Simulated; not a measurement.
# BaZrO3 (Pm-3m): phonons against volume

Wanted: mode Grüneisen parameters of BaZrO3 and a free-energy fit over volumes.

Calculated with an electronic-structure code; DFT LDA, scalar-relativistic, plane waves, PAW; PAW set soft_1.

The experiments to compare with:

For BaZrO3, cubic perovskite (undoped submicron crystals from molten salt synthesis), “Excitation-Dependent Photoluminescence of BaZrO3:Eu3+ Crystals” (2022, pmc:9457899) gives, by XRD Rietveld refinement: lattice constant a (a, undoped) 4.1947 ± 0.0002 Å [submicron molten-salt powder; measurement temperature not stated].

### 1. The structure

It takes space group Pm-3m (No. 221, cubic). The conventional cell has a = 4.191 Å, b = 4.191 Å, c = 4.191 Å, α = 90.00°, β = 90.00°, γ = 90.00°. Ba has 12 O at 2.96 Å nearest. Nearest to Zr lie 6 O at 2.10 Å. O has 2 Zr at 2.10 Å and 4 Ba at 2.96 Å nearest. Farther neighbours and most contacts between anions are not listed.

### 2. A first coarse run

Before spending time, one coarse run tells the gap and the pressure of the starting cell.

input.yaml reads:

```yaml
crystal:
  lattice:
    - [4.19134, 0.0, 0.0]
    - [0.0, 4.19134, 0.0]
    - [0.0, 0.0, 4.19134]
  atoms:
    - { symbol: Ba, position: [0.0, 0.0, 0.0] }
    - { symbol: Zr, position: [0.5, 0.5, 0.5] }
    - { symbol: O, position: [0.0, 0.5, 0.5] }
    - { symbol: O, position: [0.5, 0.0, 0.5] }
    - { symbol: O, position: [0.5, 0.5, 0.0] }
kpoints:
  mp_grid: { grid: [4, 4, 4] }
hamiltonian:
  xc: lda
  pseudopotentials: { kind: paw, paw: { folder: soft_1 }, xc_functional: pbe }
scf:
  occupations: { method: gaussian, width: 0.1 }
  lower_state_search: "off"
output:
  forces: true
  stress: true
  eigenvalues: true
```

The run is started by

```bash
dft run input.yaml --threads 18 --pin off --max-ram 92160MiB --backend cuda --events-out ev --progress --plain --runs-dir out --max-vram 78GiB
```

Numbers of over 12 decimals in the logs are rounded to 6 here.

Output:

```text
Engine: dft, aarch64-unknown-linux-gnu
Pseudopotentials: kind: paw
Pseudopotential: Ba, paw, valence charge 10, recommended cutoff 420 eV (normal), soft_1/Ba.paw
Pseudopotential: Zr, paw, valence charge 12, recommended cutoff 420 eV (normal), soft_1/Zr.paw
Pseudopotential: O, paw, valence charge 6, recommended cutoff 420 eV (normal), soft_1/O.paw
Functional definition: SPW92
  exchange = slater_x
  correlation = pw_c
device memory: the entry about to start is reckoned to put 0.9 GiB on a device that reports 173.4 GiB free (of which the cap on the GPU budget leaves the run 78.0 GiB)
GPU FFT provider: cuFFT
GPU libraries: cuBLAS 13.8.1, cuFFT 12.4.0, cuSOLVER 12.3.2
GPU matrix products: emulated (plane waves: as basis.precision tells), large ones in fixed point in workspaces of 1.00 GiB
Crystal: 5 atoms, lattice volume = 73.631 Å³
Basis set: ecut = 420 eV, 1419 PW (Γ)
Bands: 25, of which v1, the nominal top of the filled ones, is band 20 counted from 1 (19 counted from 0)
Symmetry: 48 space group operations
Space group: Pm-3m (ITA 221), of the structure as read, at distance tolerance 4.2e-5 Å
k-points: 10 of 64
Non-local potential: Ba, projectors of the file, l = 0: 3, l = 1: 2, l = 2: 2, l = 3: 2
Non-local potential: Zr, projectors of the file, l = 0: 3, l = 1: 2, l = 2: 2, l = 3: 1
Non-local potential: O, projectors of the file, l = 0: 2, l = 1: 2, l = 2: 1
PAW form: soft (Blöchl's): semilocal exchange-correlation on the pseudo side does not see the compensation charge
PAW frozen core: Ba, regenerated for the run's functional, and the local potential with it (the file was generated under x = pbe(κ = 0.804, μ = 0.219515), c = pbe(β = 0.066725))
PAW frozen core: Zr, regenerated for the run's functional, and the local potential with it (the file was generated under x = pbe(κ = 0.804, μ = 0.219515), c = pbe(β = 0.066725))
PAW frozen core: O, regenerated for the run's functional, and the local potential with it (the file was generated under x = pbe(κ = 0.804, μ = 0.219515), c = pbe(β = 0.066725))
PAW one-centre angular grid: Ba, 194 points (default); XC on 64 Gauss nodes
PAW one-centre angular grid: Zr, 590 points (default); XC on 64 Gauss nodes
PAW one-centre angular grid: O, 110 points (default); XC on 64 Gauss nodes
Initial density: superposition of atomic densities (chi_scale 0.1, normalization cell, long waves kept (reshape's long-wave potential 0.00 eV rms))
Initial wavefunctions: pseudopotential atomic-orbital guess
GPU buffer pool allocated for 27000 grid points (all kernels)
GPU transforms: local potential and band sums: pruned to the plane-wave sphere, on 30×30×30
Functional: x = slater, c = lda
SCF iter   1: F=—  HF=-11532.858926 eV  |F-HF|=—  |Δ(HF+E_count)|=         —  Δρ=5.92e-2  dr2=1.80e0  ethr=3.10e-3  ⟨swp⟩=8.2  Hψ=1370  notcnv=0
preconditioner: auto → Resta (q_TF=auto, 2.464 Å⁻¹)  ε∞=4.0  [insulator: Δε(μ)=2.623 eV  Ē_g=15.052 eV  σ=0.100 eV  W_gap=1.00  n_scr=18 (ndim 8)  ℏωp=26.0 eV  f_vac=0.000  D(μ)=0.00/eV (n_scr^D=0)  ε∞_Penn≈4.0]
SCF iter   2: F=—  HF=-11532.560373 eV  |F-HF|=—  |Δ(HF+E_count)|=   2.99e-1  Δρ=2.37e-2  dr2=4.31e-1  ethr=3.10e-3  ⟨swp⟩=2.9  Hψ=485  notcnv=0  defer=10
SCF iter   3: F=—  HF=-11532.516327 eV  |F-HF|=—  |Δ(HF+E_count)|=   4.40e-2  Δρ=1.31e-2  dr2=1.08e-1  ethr=1.08e-3  ⟨swp⟩=2.2  Hψ=393  notcnv=0  defer=10
SCF iter   4: F=—  HF=-11532.498775 eV  |F-HF|=—  |Δ(HF+E_count)|=   1.76e-2  Δρ=1.90e-3  dr2=1.69e-3  ethr=2.71e-4  ⟨swp⟩=2.0  Hψ=444  notcnv=0  defer=10
SCF iter   5: F=—  HF=-11532.499183 eV  |F-HF|=—  |Δ(HF+E_count)|=   4.08e-4  Δρ=2.49e-4  dr2=3.07e-5  ethr=4.24e-6  ⟨swp⟩=2.1  Hψ=359  notcnv=0  defer=10
SCF iter   6: F=—  HF=-11532.499190 eV  |F-HF|=—  |Δ(HF+E_count)|=   6.96e-6  Δρ=3.39e-5  dr2=7.00e-7  ethr=7.67e-8  ⟨swp⟩=2.6  Hψ=437  notcnv=0  defer=9
SCF iter   7: F=-11532.499190 eV  HF=-11532.499190 eV  |F-HF|=5.90e-9  |Δ(HF+E_count)|=   2.99e-7  Δρ=6.20e-6  dr2=2.96e-8  ethr=2.50e-10  ⟨swp⟩=10.6  Hψ=1238  notcnv=0
SCF 1 converged in 7 iterations: F = -11532.499190 eV  dr2 = 2.96e-8
  greatest PAW one-centre occupation: 0.994 electrons in one spin orbital (limit 2), on the Zr atom at site 1 (counted from 0), in its partial waves of l = 0
SCF converged after 7 iterations
Free energy (F): -11532.499190 eV
Harris-Foulkes:  -11532.499190 eV  (|F-HF|=5.90e-9)
Internal energy: -11532.499190 eV  (E = F + TS)
E sigma→0 (E₀):  -11532.499190 eV
Fermi energy:    10.993475 eV
--- Per-component energies (eV) ---
  E_band       = -103.314177
  E_kinetic    = 980.447066
  E_local      = -1941.885799  (includes V_loc(G=0)·N_el)
  E_nonlocal   = 334.732863
  E_hartree    = 691.496588
  E_xc         = -564.418435
  E_vxc        = -586.596501  (∫ρ·V_xc dr)
  E_paw        = -8340.040493  (= ΣΔE_a)
  E_vpaw       = -273.008243  (= ΣTr[D̂ρ^β])
  E_aug_tail   = 0.002326  (compensation charges beyond the density's cutoff)
  E_ewald      = -2693.776990
  E_core_change = 0.943684  (= ΣΔE_core)
  E_smearing   = -0.000000  (= −TS)
  E_closure    = -0.000000  (closes the sum)
  Σ components = -11532.499190   (vs F -11532.499190, Δ=0.00e0)
--- Forces (eV/Å), atoms counted from 1 ---
  atom   1  Ba     0.00000000    -0.00000000     0.00000000
  atom   2  Zr     0.00000000     0.00000000     0.00000000
  atom   3  O      0.00000000    -0.00000000    -0.00000000
  atom   4  O      0.00000000     0.00000000     0.00000000
  atom   5  O      0.00000000     0.00000000    -0.00000000
  max |Σ_I F_I| component: 3.08e-24 eV/Å
--- Stress (GPa, compression-positive) ---
       -5.129786       0.000000      -0.000000
        0.000000      -5.129786       0.000000
        0.000000       0.000000      -5.129786
  P = ⅓ Tr σ = -5.1298 GPa (-51.298 kbar)
--- Band table (eV; the first three rows and the last of 10) ---
  k-point 0: bands = [... 16 lower, 8.4134, 9.2404, 9.2404, 9.2404, 12.5592, 12.5592, 12.5592, 14.0514, ... 1 higher]
  k-point 1: bands = [... 16 lower, 8.0518, 8.1594, 9.0909, 9.0909, 12.7299, 13.7719, 13.7719, 14.9092, ... 1 higher]
  k-point 2: bands = [... 16 lower, 7.6779, 7.7465, 9.0080, 9.0080, 12.9304, 15.0969, 15.0969, 15.8562, ... 1 higher]
  k-point 9: bands = [... 16 lower, 6.9162, 9.4277, 9.4277, 9.4277, 15.4401, 15.4401, 15.4401, 16.3953, ... 1 higher]
```

It took 0.84 s on 1 × NVIDIA GB200 with 18 threads of Arm Neoverse V2, shared host; peak memory 1.1 GiB.

A gap read on the k-mesh alone can miss the band edges.

This step gave:

```yaml
pressure: -5.130 GPa
gap_on_the_k_mesh: 3.131 eV
volume_per_atom: 14.73 Å³/atom
```

The start is under -5.1 GPa at this level and looks like an insulator or semiconductor on this mesh.

### 3. Finding the static equilibrium

Phonons are second derivatives about a minimum, so cell and atoms are relaxed first, inside the symmetry of the start.

input.yaml, the sections that differ from step 2:

```yaml
kpoints:
  mp_grid: { grid: [6, 6, 6] }
scf:
  occupations: { method: gaussian, width: 0.02 }
  lower_state_search: "off"
relax:
  adjacent_minimum: "off"
  f_tol: 0.005
  max_steps: 80
  cell: { stress_tol: 0.05 }
# crystal, hamiltonian, output: as in step 2
```

Output:

```text
[...]
Crystal: 5 atoms, lattice volume = 73.631 Å³
Basis set: ecut = 420 eV, 1419 PW (Γ)
Bands: 25, of which v1, the nominal top of the filled ones, is band 20 counted from 1 (19 counted from 0)
Symmetry: 48 space group operations
[...]
k-points: 20 of 216
[...]
SCF iter   1: F=—  HF=-11532.871164 eV  |F-HF|=—  |Δ(HF+E_count)|=         —  Δρ=5.94e-2  dr2=1.82e0  ethr=3.10e-3  ⟨swp⟩=9.9  Hψ=2948  notcnv=0
[...]
SCF iter   2: F=—  HF=-11532.570313 eV  |F-HF|=—  |Δ(HF+E_count)|=   3.01e-1  Δρ=2.39e-2  dr2=4.39e-1  ethr=3.10e-3  ⟨swp⟩=2.9  Hψ=968  notcnv=0  defer=20
[...]
SCF iter   7: F=-11532.509180 eV  HF=-11532.509180 eV  |F-HF|=8.73e-10  |Δ(HF+E_count)|=   2.95e-7  Δρ=5.43e-6  dr2=2.32e-8  ethr=2.50e-10  ⟨swp⟩=10.9  Hψ=2474  notcnv=0
SCF 1 converged in 7 iterations: F = -11532.509180 eV  dr2 = 2.32e-8
[...]
relax step   1: F+E_penalty+E_count = -11532.50918037 eV  Δ(F+E_penalty+E_count) = +0.000e0 eV  max|allowed force component| = 4.963e-25 eV/Å  Δτ_max = 0.0000 Å  P = -5.157 GPa  Ω = 73.631 Å³  (7 SCF iters, dr2 threshold 1.00e-7 eV, accepted)
[...]
Crystal: 5 atoms, lattice volume = 70.167 Å³
Basis set: ecut = 420 eV, 1357 PW (Γ)
[...]
iter 1 solved again at ethr=3.46e-5 eV; its pass at ethr=3.10e-3 eV (dr2=1.38e-2 eV) is discarded
[...]
SCF iter   2: F=—  HF=-11532.544304 eV  |F-HF|=—  |Δ(HF+E_count)|=   3.74e-3  Δρ=1.81e-3  dr2=2.14e-3  ethr=3.46e-5  ⟨swp⟩=2.1  Hψ=882  notcnv=0
[...]
SCF 2 converged in 5 iterations: F = -11532.543558 eV  dr2 = 2.12e-7
[...]
SCF 3 converged in 5 iterations: F = -11532.552018 eV  dr2 = 3.00e-8
[...]
SCF 4 converged in 4 iterations: F = -11532.552210 eV  dr2 = 2.01e-9
[...]
SCF 5 converged in 5 iterations: F = -11532.547038 eV  dr2 = 1.75e-11
[...]
SCF 6 converged in 4 iterations: F = -11532.547191 eV  dr2 = 2.39e-9
[...]
eigensolver tolerance schedule: the retry pair's looser diagonalisation over-reported the residual by 8842.28 of it (diagonalisation noise at 0.16 of the residual, at the tolerance the schedule requests for it); recorded, not acted on — ethr = c·dr2/N_el stays at c = 1.0e-1
SCF iter   2: F=—  HF=-11532.547191 eV  |F-HF|=—  |Δ(HF+E_count)|=   1.28e-4  Δρ=1.35e-6  dr2=9.67e-10  ethr=5.55e-12  ⟨swp⟩=3.0  Hψ=1078  notcnv=0
SCF iter   3: F=-11532.547191 eV  HF=-11532.547191 eV  |F-HF|=3.64e-12  |Δ(HF+E_count)|=  2.06e-10  Δρ=2.17e-7  dr2=2.13e-11  ethr=1.00e-12  ⟨swp⟩=4.2  Hψ=2676  notcnv=0
SCF 7 converged in 3 iterations: F = -11532.547191 eV  dr2 = 2.13e-11
relax step   7: F+E_penalty+E_count = -11532.54719120 eV  Δ(F+E_penalty+E_count) = +1.819e-12 eV  max|allowed force component| = 8.973e-27 eV/Å  Δτ_max = 0.0000 Å  P = -0.002 GPa  Ω = 71.345 Å³  stress off target by 1.83e-3 GPa  SCF on the basis re-selected at this cell (its energy is not comparable with the rows above)  (3 SCF iters)
basis re-selected at this cell: Δ(F+E_penalty+E_count) = +1.819e-12 eV, ΔP = -0.001 GPa vs the last step (what re-selecting the basis moved, of the pressure what is left beyond the Pulay correction that the steps carried, after the strain that the cell walked since its last selection, with what the two solves' SCF thresholds leave and, on support functions, any second-order correction that the steps lacked; it is no  [...]
SCF converged after 3 iterations
Free energy (F): -11532.547191 eV
[...]
Internal energy: -11532.547191 eV  (E = F + TS)
E sigma→0 (E₀):  -11532.547191 eV
Fermi energy:    11.449120 eV
[...]
--- Stress (GPa, compression-positive) ---
       -0.001831      -0.000000       0.000000
       -0.000000      -0.001831       0.000000
        0.000000       0.000000      -0.001831
  P = ⅓ Tr σ = -0.0018 GPa (-0.018 kbar)
--- Band table (eV; the first three rows and the last of 20) ---
  k-point 0: bands = [... 16 lower, 8.7838, 9.7012, 9.7012, 9.7012, 13.0517, 13.0517, 13.0517, 14.5153, ... 1 higher]
  k-point 1: bands = [... 16 lower, 8.5838, 9.0048, 9.6161, 9.6161, 13.1387, 13.6929, 13.6929, 14.9596, ... 1 higher]
  k-point 2: bands = [... 16 lower, 8.2372, 8.2637, 9.5147, 9.5147, 13.3340, 14.9821, 14.9821, 15.8841, ... 1 higher]
  k-point 19: bands = [... 16 lower, 7.3295, 9.8465, 9.8465, 9.8465, 15.9918, 15.9918, 15.9918, 17.0919, ... 1 higher]
--- Relaxed structure (5 steps of the walk, 5 accepted, 2 SCFs on fresh bases) ---
  F+E_penalty+E_count = -11532.54719120 eV   max|allowed force component| = 8.973e-27 eV/Å   (the final SCF, on the basis selected at the relaxed cell)
  cell:  # Å, volume = 71.3453 Å³
    - [4.147519, 0, 0]
    - [0, 4.147519, 0.0]
    - [0, 0.0, 4.147519]
  atoms:
    - { symbol: Ba, position: [0, 0, 0] }
    - { symbol: Zr, position: [0.500000, 0.500000, 0.500000] }
    - { symbol: O, position: [0, 0.500000, 0.500000] }
    - { symbol: O, position: [0.500000, 0, 0.500000] }
    - { symbol: O, position: [0.500000, 0.500000, 0] }
```

Run time: 5.1 s. Hardware: 1 × NVIDIA GB200 with 18 threads; peak memory 1.1 GiB.

The steps of the relaxation:

| step | energy less that of the first step (eV) | largest force component (eV/Å) | pressure (GPa) | volume (Å³) |
| --- | --- | --- | --- | --- |
| 1 | 0.0000 | 0.0000 | -5.16 | 73.63 |
| 2 | -0.0344 | 0.0000 | 3.20 | 70.17 |
| 3 | -0.0428 | 0.0000 | -0.15 | 71.45 |
| 4 | -0.0430 | 0.0000 | 0.00 | 71.39 |
| 5 | -0.0379 | 0.0000 | -0.12 | 71.39 |
| 6 | -0.0380 | 0.0000 | 0.00 | 71.35 |
| 7* | -0.0380 | 0.0000 | 0.00 | 71.35 |

Relaxation steps marked * repeat the geometry before them on a plane-wave basis chosen anew for their cell, so energy and pressure can jump there. The log counts 2 steps on a newly chosen plane-wave basis, not all of them marked here; energy and pressure can jump at such steps.

Forces are held to the 48 operations that the run works with; a distortion that breaks them can't arise in this run.

| conventional cell, symmetrised | before | after | change |
| --- | --- | --- | --- |
| a (Å) | 4.191 | 4.148 | -1.0 % |
| b (Å) | 4.191 | 4.148 | -1.0 % |
| c (Å) | 4.191 | 4.148 | -1.0 % |
| volume (Å³/atom) | 14.73 | 14.27 | -3.1 % |

The relaxed structure:

```xyz
5
Lattice="4.1475 0.0000 0.0000 0.0000 4.1475 0.0000 0.0000 0.0000 4.1475" Properties=species:S:1:pos:R:3 pbc="T T T"
Ba    0.0000    0.0000    0.0000
Zr    2.0738    2.0738    2.0738
O     0.0000    2.0738    2.0738
O     2.0738    0.0000    2.0738
O     2.0738    2.0738    0.0000
```

This step gave:

```yaml
pressure: -0.001831 GPa
gap_on_the_k_mesh: 3.205 eV
volume_per_atom: 14.27 Å³/atom
```

The relaxation ends with a pressure of 0.00 GPa.

### 4. Tight relaxation

The relaxation is repeated with tighter thresholds on force and stress, since phonons are sensitive to what is left; a change of mesh or smearing in the input moves the cell too.

input.yaml, the sections that differ from step 3:

```yaml
crystal:
  lattice:
    - [4.1475192556, 0.0, 0.0]
    - [0.0, 4.1475192556, 0.0]
    - [0.0, 0.0, 4.1475192556]
  atoms:
    - { symbol: Ba, position: [0.0, 0.0, 0.0] }
    - { symbol: Zr, position: [0.5, 0.5, 0.5] }
    - { symbol: O, position: [0.0, 0.5, 0.5] }
    - { symbol: O, position: [0.5, 0.0, 0.5] }
    - { symbol: O, position: [0.5, 0.5, 0.0] }
scf:
  occupations: { method: fixed }
  lower_state_search: "off"
relax:
  adjacent_minimum: "off"
  f_tol: 0.001
  max_steps: 60
  cell: { stress_tol: 0.01 }
# kpoints, hamiltonian, output: as in step 3
```

Output:

```text
[...]
GPU FFT provider: cuFFT
GPU libraries: cuBLAS 13.8.1, cuFFT 12.4.0, cuSOLVER 12.3.2
[...]
Crystal: 5 atoms, lattice volume = 71.345 Å³
Basis set: ecut = 420 eV, 1365 PW (Γ)
Bands: 25, of which v1, the nominal top of the filled ones, is band 20 counted from 1 (19 counted from 0)
Symmetry: 48 space group operations
[...]
k-points: 20 of 216
[...]
cell:  # Å, volume = 71.3453 Å³
    - [4.1475192556, 0.0, 0.0]
    - [0.0, 4.1475192556, 0.0]
    - [0.0, 0.0, 4.1475192556]
  atoms:
    - { symbol: Ba, position: [0.0, 0.0, 0.0] }
    - { symbol: Zr, position: [0.500000, 0.500000, 0.500000] }
    - { symbol: O, position: [0.0, 0.500000, 0.500000] }
    - { symbol: O, position: [0.500000, 0.0, 0.500000] }
    - { symbol: O, position: [0.500000, 0.500000, 0.0] }
[key lines of the parts left out:]
SCF converged after 5 iterations
Free energy (F): -11532.547191 eV
Fermi energy:    9.846513 eV
P = ⅓ Tr σ = -0.0018 GPa (-0.018 kbar)
```

Run time: 1.5 s. Hardware: 1 × NVIDIA GB200 with 18 threads; peak memory 1.1 GiB.

Little changed from the start: no atom moved by 0.005 Å and no cell edge by 0.1 %.

Numbers from this step:

| Item | Value |
| --- | --- |
| pressure | -0.001848 GPa |

The residual pressure is -0.0018 GPa, small enough for phonons.

(Part 1 of 3 ends here.)

[Logs are printed without paths, hosts, clocks, repeated set-up lines and the standing remarks that a program may print on its own settings, such as how far it seeks lower states.]

[Hosts, paths, dates, database ids (printed as entryN), source tags and the programs' standing remarks are cut or masked in the printed files.]

[A step with changed settings may run another functional than the one named; its input shows which.]

[Of the runs on displaced cells, only some may be shown.]
